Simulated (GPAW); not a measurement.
Consider K2S (Fm-3m).

```cif
data_structure
_symmetry_space_group_name_H-M 'P 1'
_symmetry_Int_Tables_number 1
_cell_length_a 5.2262
_cell_length_b 5.2262
_cell_length_c 5.2262
_cell_angle_alpha 60.000
_cell_angle_beta 60.000
_cell_angle_gamma 60.000
_cell_volume 100.94
loop_
_atom_site_label
_atom_site_type_symbol
_atom_site_fract_x
_atom_site_fract_y
_atom_site_fract_z
_atom_site_occupancy
K1 K 0.75000 0.75000 0.75000 1
K2 K 0.25000 0.25000 0.25000 1
S3 S 0.00000 0.00000 0.00000 1
```

Absorber: atom 1, with 4 S at 3.20 Å (tetrahedral, site symmetry -43m). Method: GPAW, LDA, full core hole (charged cell), 12-atom cell with 7.4 Å between holes, 3×3×3 k points, dipole transitions, Gaussian full width 0.9 eV up to 4 eV, rising linearly to 3.5 eV at 25 eV.

Question: Predict the near-edge structure at the K K edge.

Main maxima up to 30 eV above the zero (height): 1.4 eV (0.99), 4.3 eV (2.40), 10.6 eV (1.69), 15.9 eV (1.09) and 23.5 eV (1.06). A K edge sees empty p states on the absorber. The total-energy difference plus the lowest empty eigenvalue puts the zero at 3611.72 eV. One term is added: -19.73 eV, since the hole is spin-paired here and a spin-polarised one costs that much less in the free atom (computed apart). The photon energy is then 3591.99 eV. The tabulated edge of the element is 3608.4 eV. The functional and the charged cell's background leave an error in such absolute values: in the free atom LDA prices this hole 11.1 eV below PBE (computed apart), and PBE is itself good to a few eV.

The K K spectrum (energy from the lowest empty level; intensity scaled to a mean of 1 over the first 20 eV):

| E (eV) | intensity |
| --- | --- |
| -2.0 | 0.00 |
| -1.5 | 0.00 |
| -1.0 | 0.00 |
| -0.5 | 0.00 |
| 0.0 | 0.01 |
| 0.5 | 0.10 |
| 1.0 | 0.61 |
| 1.5 | 0.98 |
| 2.0 | 0.48 |
| 2.5 | 0.29 |
| 3.0 | 0.53 |
| 3.5 | 1.28 |
| 4.0 | 2.24 |
| 4.5 | 2.32 |
| 5.0 | 1.74 |
| 5.5 | 1.10 |
| 6.0 | 0.74 |
| 6.5 | 0.45 |
| 7.0 | 0.29 |
| 7.5 | 0.36 |
| 8.0 | 0.55 |
| 8.5 | 0.77 |
| 9.0 | 1.05 |
| 9.5 | 1.39 |
| 10.0 | 1.62 |
| 10.5 | 1.69 |
| 11.0 | 1.66 |
| 11.5 | 1.54 |
| 12.0 | 1.31 |
| 12.5 | 1.04 |
| 13.0 | 0.87 |
| 13.5 | 0.82 |
| 14.0 | 0.85 |
| 14.5 | 0.93 |
| 15.0 | 1.01 |
| 15.5 | 1.07 |
| 16.0 | 1.09 |
| 16.5 | 1.06 |
| 17.0 | 1.01 |
| 17.5 | 0.96 |
| 18.0 | 0.93 |
| 18.5 | 0.91 |
| 19.0 | 0.90 |
| 19.5 | 0.90 |
| 20.0 | 0.91 |
| 20.5 | 0.93 |
| 21.0 | 0.96 |
| 21.5 | 0.99 |
| 22.0 | 1.02 |
| 22.5 | 1.05 |
| 23.0 | 1.06 |
| 23.5 | 1.06 |
| 24.0 | 1.06 |
| 24.5 | 1.04 |
| 25.0 | 1.01 |
| 25.5 | 0.98 |
| 26.0 | 0.95 |
| 26.5 | 0.93 |
| 27.0 | 0.93 |
| 27.5 | 0.94 |
| 28.0 | 0.96 |
| 28.5 | 0.96 |
| 29.0 | 0.95 |
| 29.5 | 0.92 |
| 30.0 | 0.88 |
| 30.5 | 0.85 |
| 31.0 | 0.83 |

The mesh is coarse (0.28 Å⁻¹ between points), so small maxima may be mesh ripples. Lifetime broadening is put in by hand, and intensities beyond about 20 eV depend on it and on the partial waves. The structure is a published determination, not relaxed.

Run times and hardware (GPAW, LDA, K2S, cutoff 430 eV), all on 4 MPI ranks of Arm Neoverse V2, shared host:

| run | atoms | k-mesh | spectrum's k-mesh | empty bands | core hole | wall time |
| --- | --- | --- | --- | --- | --- | --- |
| SCF | 3 | 6×6×6 | – | – | – | 3.9 s |
| core-level spectrum | 12 | 3×3×3 | 3×3×3 | 242 | FCH | 2.5 min |

[Banner, clock and machine lines of the logs are left out without a mark of their own.]

[Logs are printed without paths, hosts, clocks, repeated set-up lines and the standing remarks that a program may print on its own settings, such as how far it seeks lower states.]

[Hosts, paths, dates, database ids (printed as entryN), source tags and the programs' standing remarks are cut or masked in the printed files.]

[Lists of maxima count a maximum above −3 eV only where it reaches 4 % of the highest in the window and stands out from its surroundings by 2 % of it (1.5 % where it reaches 55 %); shoulders and weaker maxima are passed over, and of the rest the first, up to two pre-edge ones and the few strongest are named.]
